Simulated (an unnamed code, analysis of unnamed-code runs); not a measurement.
# SiO2 (P3_221): Si_i (6-fold void), q = +3, part 2 of 2

Wanted: the geometry of Si_i (6-fold void) at charge +3 in SiO2 (P3_221), and the states that it brings. We take a cell of 72 host atoms with 1 Si put in.

unnamed code; plane-wave PAW DFT, PBE; relaxation and single points of a defect supercell at fixed charge in a uniform background.

So far. Step 2 (Geometry, PBE): Among the atoms that came to bonding distance: O23–Si73 1.76 Å (from 2.27); O43–Si73 1.71 Å (from 2.71).

## Step 3: Single point on the relaxed structure

Level of this step: plane-wave PAW DFT, PBE; single point of a charged defect supercell on the structure relaxed with PBE; PAW set soft_1 (unnamed code).

This run also reports how far each state near the gap is spread, and the spin density at the nuclei.

The input, qp3_M1.point/input.yaml:

```yaml
crystal:
  checkpoint: "../qp3_M1.relax_smeared.run"
  host: checkpoint
total_charge: 3
basis:
  ecutwfc: 420
  xc_grid: 2
hamiltonian:
  xc: pbe
  pseudopotentials: { kind: paw, paw: { folder: soft_1 } }
kpoints:
  mp_grid: { grid: [1, 1, 1] }
magnetization:
  spin_polarized: true
  initial_magnetization: 1
  spin_locking: { lock_magnetization: hard }
scf:
  occupations: { method: fermi_dirac, width: 0.01 }
  max_iter: 60
output:
  forces: true
  eigenvalues: true
  charged_corrections:
    epsilon: [2.49, 2.49, 2.52]
    static_epsilon: [4.63, 4.63, 4.85]
    defect_position: [0.462931, 0.173328, 0.405135]
  eigenstates: { localisation: true }
  populations: true
  efg: {}
  band_densities: [{ bands: [v1, v1] }, { bands: [c1, c1] }]
  write_density: true
  write_potential: true
  volumetric_format: npy
  elf: true
checkpoint:
  read: "../qp3_M1.relax_smeared.run"
  write: "../qp3_M1.point.run"
  compress: false
  write_wavefunctions: false
  write_every: 100000
```

Command:

```
$ dft run input.yaml --threads 4 --pin off --max-ram 7536MiB --backend cpu --events-out ev --progress --plain --runs-dir out
```

Numbers of over 12 decimals in the logs are rounded to 6 here.

Output:

```text
[...]
crystal.checkpoint: the structure is that of <dir>, a `relax` run, at its step 23: its result, under pbe at a charge of 3 e; 73 atoms read, 0 with a starting moment; crystal.structure_sha256 for this input is
[...]
Crystal: 73 atoms, lattice volume = 962.197 Å³
Basis set: ecut = 420 eV, 18793 PW (Γ), exchange–correlation on 144×144×150 points (8 copies of the dense FFT grid, shifted against one another)
Bands: 266, of which v1, the nominal top of the filled ones, is band 193 counted from 1 (192 counted from 0)
Symmetry: 1 space group operations
[...]
k-points: 1
[...]
Starting moments: Σ|m| = 1 μB on 73 of 73 sites; this step starts from the density that it was given
[...]
SCF iter   1: F=—  HF=-43223.742385 eV  |F-HF|=—  |Δ(HF+E_count)|=         —  Δρ=8.84e-7 (↑8.84e-7 ↓8.68e-7)  dr2=2.80e-8  dr2_m=1.66e-10  M=1.000 μB ∫|m|=1.053 μB  β_m=0.30  ethr=2.31e-11  ⟨swp⟩=4.0  Hψ=1268  notcnv=0
[...]
SCF iter   2: F=-43223.742385 eV  HF=-43223.742385 eV  |F-HF|=5.97e-9  |Δ(HF+E_count)|=   2.83e-9  Δρ=6.13e-7 (↑6.13e-7 ↓6.02e-7)  dr2=1.46e-8  dr2_m=9.92e-11  M=1.000 μB ∫|m|=1.053 μB  ethr=7.29e-12  ⟨swp⟩=7.5  Hψ=2718  notcnv=0
SCF 1 converged in 2 iterations: F = -43223.742385 eV  dr2 = 1.46e-8
[...]
SCF converged after 2 iterations
Magnetization: 1.0000 μB (193.0000 up, 192.0000 down)
Absolute magnetization: 1.0532 μB (∫|ρ↑−ρ↓|, with the PAW one-centre terms)
[...]
Per-site moments (μB) at R_I (Å): [(4.385494416874303e-5, 0.666946), (3.499313982765683e-5, 0.666629), (-8.688201088520662e-5, 0.641134), [... 70 left out ...]
Free energy (F): -43223.742385 eV
[...]
Internal energy: -43223.742385 eV  (E = F + TS)
E sigma→0 (E₀):  -43223.742385 eV
Fermi energy:    4.046367 (↑ 5.319013, ↓ 3.572462) eV
[...]
--- Forces (eV/Å), atoms counted from 1 ---
  atom   1  Si     0.00039303    -0.00158023     0.00060174
  atom   2  Si     0.00058311    -0.00010411     0.00012060
  atom   3  Si    -0.00251857    -0.00358091    -0.00123957
  [... 3 atoms left out ...]
  atom   7  O     -0.00008493     0.00003462    -0.00070781
  [... 1 atom left out ...]
  atom   9  O      0.00203008     0.00140683    -0.00322788
  [... 7 atoms left out ...]
  atom  17  O     -0.00070407     0.00229932     0.00016678
  [... 5 atoms left out ...]
  atom  23  O      0.00060015    -0.00555196    -0.00042059
  [... 13 atoms left out ...]
  atom  37  Si    -0.00068839     0.00139683    -0.00127143
  [... 2 atoms left out ...]
  atom  40  O      0.00012507    -0.00170955    -0.00109211
  [... 2 atoms left out ...]
  atom  43  O      0.00508439    -0.00332327    -0.00228307
  [... 7 atoms left out ...]
  atom  51  O      0.00274039     0.00032346     0.00138610
  [... 21 atoms left out ...]
  atom  73  Si    -0.00638507     0.00777190     0.00406192
  max |Σ_I F_I| component: 2.75e-5 eV/Å
--- PAW observables at the nuclei: V_zz in 10²¹ V/m², potentials from the cell's mean, atoms counted from 1 ---
  [... 4 lines on atoms farther from the defect left out ...]
  atom   3  Si V_zz =    -6.767808   η = 0.7007   by run symmetry: allowed
            electrostatic potential = -1352.589399 V   contact ρ = 12867.683746 e/Å³   contact ρ_s (e/Å³): all electrons -0.005797, valence -0.005417
  [... 6 lines on atoms farther from the defect left out ...]
  atom   7  O  V_zz =    +9.980637   η = 0.1377   by run symmetry: allowed
[...]
atom   9  O  V_zz =    -9.542384   η = 0.1261   by run symmetry: allowed
[...]
atom  17  O  V_zz =    +9.259270   η = 0.2068   by run symmetry: allowed
[...]
atom  23  O  V_zz =   -10.804828   η = 0.1426   by run symmetry: allowed
[...]
atom  37  Si V_zz =    +6.378173   η = 0.2260   by run symmetry: allowed
[...]
atom  40  O  V_zz =    +9.316892   η = 0.1075   by run symmetry: allowed
[...]
atom  43  O  V_zz =   -10.071783   η = 0.2171   by run symmetry: allowed
[...]
atom  51  O  V_zz =    +8.769368   η = 0.4063   by run symmetry: allowed
[...]
atom  73  Si V_zz =    +3.586740   η = 0.1748   by run symmetry: allowed
[...]
F Makov-Payne    = n/a  (the rows are of the electrons' constant alone; dft place-levels tells what screens the charge)
[...]
--- Band table (eV) ---
[...]
--- Löwdin populations: 73 sites ---
  site symbol       q [e]    m [muB]
     0     Si      2.2466     0.0003
     1     Si      2.2460     0.0003
     2     Si      2.2555     0.0040
  [... 3 atoms left out ...]
     6      O      6.7130     0.0019
  [... 1 atom left out ...]
     8      O      6.6544     0.0623
  [... 7 atoms left out ...]
    16      O      6.7312     0.0364
  [... 5 atoms left out ...]
    22      O      6.6566     0.0470
  [... 13 atoms left out ...]
    36     Si      2.2589    -0.0001
  [... 2 atoms left out ...]
    39      O      6.7326     0.0149
  [... 2 atoms left out ...]
    42      O      6.6520     0.0542
  [... 7 atoms left out ...]
    50      O      6.7062     0.0716
  [... 21 atoms left out ...]
    72     Si      2.6511     0.6453
  spilling = 0.013555 (of n_electrons = 385.000000)
--- Band densities, each state counted as filled ---
  window                                       electrons  max residual (eV)  cut levels
  bands: [v1, v1]                    1.000000 + 1.000000             2.3e-5           0
  bands: [c1, c1]                    1.000000 + 1.000000             2.1e-5           0
```

It took 19 s on 4 threads of Arm Neoverse V1, shared host; peak memory 1.5 GiB; 71 s of CPU time.

States next to the filling edge at the first k-point, on the run's own zero (eigenstates.tsv). The participation number counts the atoms that a state is spread over, of 73; bands count from 0.

```
spin  band  energy (eV)  occupation  participation  largest share on  share
down   186        2.189        1.00           23.3               O26   0.10
down   187        2.231        1.00           31.5               O67   0.05
down   188        2.316        1.00           20.5               O68   0.11
down   189        2.336        1.00           23.0               O67   0.10
down   190        2.360        1.00           24.9               O31   0.09
down   191        2.408        1.00           16.0               O34   0.11
down   192        4.737        0.00            4.1              Si73   0.46
down   193        7.513        0.00           15.1              Si73   0.20
down   194        8.300        0.00            7.4              Si73   0.32
down   195        8.426        0.00           15.1              Si73   0.21
down   196        8.707        0.00           21.7               Si3   0.11
  up   187        2.230        1.00           31.5               O67   0.05
  up   188        2.315        1.00           20.5               O68   0.11
  up   189        2.335        1.00           22.8               O67   0.10
  up   190        2.359        1.00           24.9               O31   0.09
  up   191        2.408        1.00           16.0               O34   0.11
  up   192        3.356        1.00            4.1              Si73   0.46
  up   193        7.282        0.00           12.3              Si73   0.23
  up   194        7.749        0.00            5.4              Si73   0.39
  up   195        8.258        0.00           14.6              Si73   0.21
  up   196        8.583        0.00           24.0              Si73   0.12
  up   197        9.298        0.00           11.9               Si3   0.17
```

Under PBE at the zone centre alone, the highest filled state is spin up, spread over 4 of 73 atoms, and the lowest empty one, 1.38 eV above it, is spin down, spread over 4 of 73 atoms.

Valence electrons by atom (Löwdin), nearest atoms first, with the excess over far atoms of the same element, which can also hold differences between inequivalent host sites (the log counts sites from 0):

```csv
atom,distance from the centre (Å),electrons,excess
Si73,0.93,2.651,0.402
O9,1.75,6.654,-0.087
O23,2.12,6.657,-0.084
O17,2.16,6.731,-0.010
O40,2.30,6.733,-0.008
Si3,2.32,2.255,0.006
O43,2.45,6.652,-0.089
O7,2.47,6.713,-0.028
```

The largest moments in the atoms' spheres: Si73 0.15, O51 0.06, O9 0.06, O43 0.05, O23 0.05, O17 0.03 μB.

Isotropic hyperfine couplings from the contact spin densities (Fermi contact term with core polarisation, no dipolar part), the largest:

```csv
atom,isotope,distance from the centre (Å),contact spin density (e/Å³),A (MHz)
Si73,29Si,0.93,15.0,-1980.6
O43,17O,2.45,0.970,-87.2
O23,17O,2.12,0.780,-70.1
O9,17O,1.75,0.557,-50.0
O51,17O,2.64,0.375,-33.7
O17,17O,2.16,0.302,-27.2
Si39,29Si,4.03,0.154,-20.3
O40,17O,2.30,0.138,-12.4
Si29,29Si,3.82,0.0498,-6.6
Si47,29Si,2.97,-0.0490,6.4
```

Spin density in the ab plane at fractional z = 0.405, through the centre, with atoms of O and Si within 0.45 Å of it.

Values in e/Å³, 13 rows by 16 columns, each cell a mean:
```
0.00 0.00 0.00 0.00 0.00 0.03 0.01 0.00 0.00 0.00 0.00 0.00 0.00 0.00 0.00 0.00
0.00 0.00 0.00 0.01 0.02 0.00 0.00 0.00 0.00 0.00 0.00 0.00 0.00 0.00 0.00 0.00
0.00 0.00 0.00 0.00 0.00 0.00 0.00 0.00 0.00 0.00 0.00 0.00 0.00 0.00 0.00 0.00
0.00 0.00 0.00 0.00 0.00 0.00 0.00 0.00 0.00 0.00 0.00 0.00 0.00 0.00 0.00 0.00
0.00 0.00 0.00 0.00 0.00 0.00 0.00 0.00 0.00 0.00 0.00 0.00 0.00 0.00 0.00 0.00
0.00 0.00 0.00 0.00 0.00 0.00 0.00 0.00 0.00 0.00 0.00 0.00 0.00 0.00 0.00 0.00
0.00 0.00 0.00 0.00 0.00 0.00 0.00 0.00 0.00 0.00 0.00 0.00 0.00 0.00 0.00 0.00
0.00 0.00 0.00 0.00 0.00 0.00 0.00 0.00 0.00 0.00 0.00 0.00 0.00 0.00 0.00 0.00
0.00 0.00 0.00 0.00 0.00 0.00 0.00 0.00 0.00 0.01 0.00 0.00 0.00 0.00 0.00 0.00
0.00 0.00 0.00 0.00 0.00 0.00 0.00 0.02 0.07 0.07 0.02 0.00 0.00 0.00 0.00 0.00
0.00 0.00 0.00 0.00 0.00 0.00 0.03 0.15 0.23 0.11 0.02 0.01 0.00 0.00 0.00 0.00
0.00 0.00 0.00 0.00 0.00 0.01 0.06 0.09 0.05 0.02 0.12 0.04 0.01 0.00 0.00 0.00
0.00 0.00 0.00 0.00 0.00 0.00 0.00 0.01 0.00 0.00 0.00 0.01 0.00 0.00 0.00 0.00
```
Columns run along a (10.0 Å), rows up along b (10.0 Å). Atoms in or near the plane, at fractional coordinates: O at (0.28, 0.41), O at (0.20, 0.12), O at (0.32, 0.93), O at (0.22, 0.63), O at (0.80, 0.42), O at (0.67, 0.11), O at (0.79, 0.92), O at (0.72, 0.64), Si at (0.50, 0.10).

ELF of down spins in the ab plane at fractional z = 0.405, through the centre, with atoms of O and Si within 0.45 Å of it. It is the smooth field of the valence electrons, not physical close to the nuclei.

Ten even steps from '_' (0.00) to '@' (0.83), each cell a mean:
```
____::----::++@@@@%%@@@@**::......::::--##@@@@@@@@##::__
______....--%%@@%%##@@%%--__________::**@@%%##@@@@++..__
______....--##@@@@@@%%--__________..--##@@%%@@@@**..____
__________::++####**::______________--**%%%%##==..______
____________::::::..________________::====--::..________
__________..::==++==..________________..::==++==::______
________::**%%@@@@**::______________::++%%@@@@##--______
______--##@@%%%%@@**::____________--##@@%%%%@@##--______
____::##@@##==%%%%++..__________::##@@%%==##@@**::______
____++@@@@%%%%@@**::____________==%%@@%%%%@@##--..______
__..++%%@@@@%%++::::--::..______==%%@@@@%%**--------::__
____::==++++--==**####++::______::==++++----**%%%%##==__
______....::**@@@@@@@@##::________....::==%%@@@@@@%%==__
________..++@@@@%%@@@@++..__________..--%%@@%%@@@@##::__
________::##@@%%%%@@##::____________..++%%@@%%@@%%==____
________--##@@@@%%**::______________..==%%@@@@##==______
________::++**++--..________________..::==++==::________
________....::::::..__________________..::::..__________
________::++##%%**--________......::--++****--__________
______==##@@@@@@%%--____..::::::==**%%@@@@%%==__________
____==%%@@****@@##::....::::----%%@@##**%%%%::__________
__::##@@@@**%%%%==....--::--==**@@@@**##@@++..__________
__--##@@@@@@%%++::--==++++----##@@@@@@@@**::::====--..__
__::++##%%##====**##%%@@%%==--++**####++--++%%%%%%**::__
```
Columns run along a (10.0 Å), rows up along b (10.0 Å). Atoms in or near the plane, at fractional coordinates: O at (0.28, 0.41), O at (0.20, 0.12), O at (0.32, 0.93), O at (0.22, 0.63), O at (0.80, 0.42), O at (0.67, 0.11), O at (0.79, 0.92), O at (0.72, 0.64), Si at (0.50, 0.10).

Valence density in the ab plane at fractional z = 0.405, through the centre, with atoms of O and Si within 0.45 Å of it. It is the smooth field of the valence electrons, not physical close to the nuclei.

Ten steps, logarithmic in the rise over the least value, from '_' (0.0 e/Å³) to '@' (7.5 e/Å³), each cell a mean:
```
____..::::::--++##%%##++--::......::::--==**####++::..__
______....::==##%%@@##==::..____....::==**%%@@##==::____
______....::==**####==::________....::==**%%##++--..____
________..::--==++==::..__________..::--++++==--..______
__________..::----::..______________..::------::..______
__________..::----::..______________..::------::..______
________..--++**++--..______________..--++**++--..______
______..==**%%%%**--..____________..--**%%%%**--..______
____..--**@@@@%%++::..____________--**@@@@%%**--..______
____..==##%%%%**==::..__________..--**%%%%**==::....____
____..--++**++==--::::..________..--++**++==----::::..__
____..::------======--::________..::--------==++==--..__
______..::--==**####++::__________..::::--++####**==..__
______..::--**%%%%##++::__________....--++##@@%%**--..__
______..::==**%%%%**--..________......--++##%%**==::____
______..::==++**++--..__________......--==++++==::______
________..--------::..________........::------::..______
________..::----::::..____......::....::::::::..________
________::--++++--::......::::----::--====--::..________
______::==##%%**==::....::--------==++####++::..________
____..==##@@@@##==::..::--------==**%%@@%%++::..________
____::++%%@@%%++--::::----::::==++%%@@@@##==::....______
__..--++####++==------==--::--==++####**==--::::::..____
__..::--====----==++**++==--::----====----==++++==::..__
```
Columns run along a (10.0 Å), rows up along b (10.0 Å). Atoms in or near the plane, at fractional coordinates: O at (0.28, 0.41), O at (0.20, 0.12), O at (0.32, 0.93), O at (0.22, 0.63), O at (0.80, 0.42), O at (0.67, 0.11), O at (0.79, 0.92), O at (0.72, 0.64), Si at (0.50, 0.10).

## Step 4: Results

```json
{
 "charge": "+3",
 "total moment": "1.00 μB, locked in the input",
 "energy gained in the first finished relaxation of this state as set up": "6.70 eV, from the start as set up",
 "largest displacement from the places given at the start": "0.93 Å",
 "neighbours of Si73": "O 1.71, O 1.76, O 1.80, O 2.51, Si 2.52, Si 2.70 Å",
 "highest filled state at the first k-point": "spin up, spread over 4 of 73 atoms",
 "lowest empty state at the first k-point": "1.38 eV above it, spin down, spread over 4 of 73 atoms",
 "largest contact hyperfine coupling": "-1981 MHz (29Si, Si73)"
}
```

**Reading.** At charge +3 the cell relaxes by 6.70 eV from its start (a figure that depends in part on that start) in its first finished relaxation; after the last one (PBE) atoms stand up to 0.93 Å from the places given at the start; at the first k-point the highest filled state is spread over 4 of 73 atoms and the lowest empty one lies 1.38 eV above it. The energy fell by 6.704 eV from the randomly displaced start; against the sites as typed, Si73 ends farthest off, by 0.93 Å, once the mean shift is taken out. Si73 ends 0.93 Å from where it was put, so the defect's name tells the start alone. Keep in mind: sampling at the zone centre alone can move energies of charged and open-shell states by tenths of an eV or more in cells of this size; PBE makes the gap too small and tends to spread out bound carriers.

[Logs are printed without paths, hosts, clocks, repeated set-up lines and the standing remarks that a program may print on its own settings, such as how far it seeks lower states.]

[Hosts, paths, dates, database ids (printed as entryN), source tags and the programs' standing remarks are cut or masked in the printed files.]

[A defect's name tells the site on which it was built; relaxed atoms can leave that site.]

[For some hosts the program warned that the k-mesh of the response run may be too coarse for force constants and the static dielectric constant; such warnings are not shown here.]
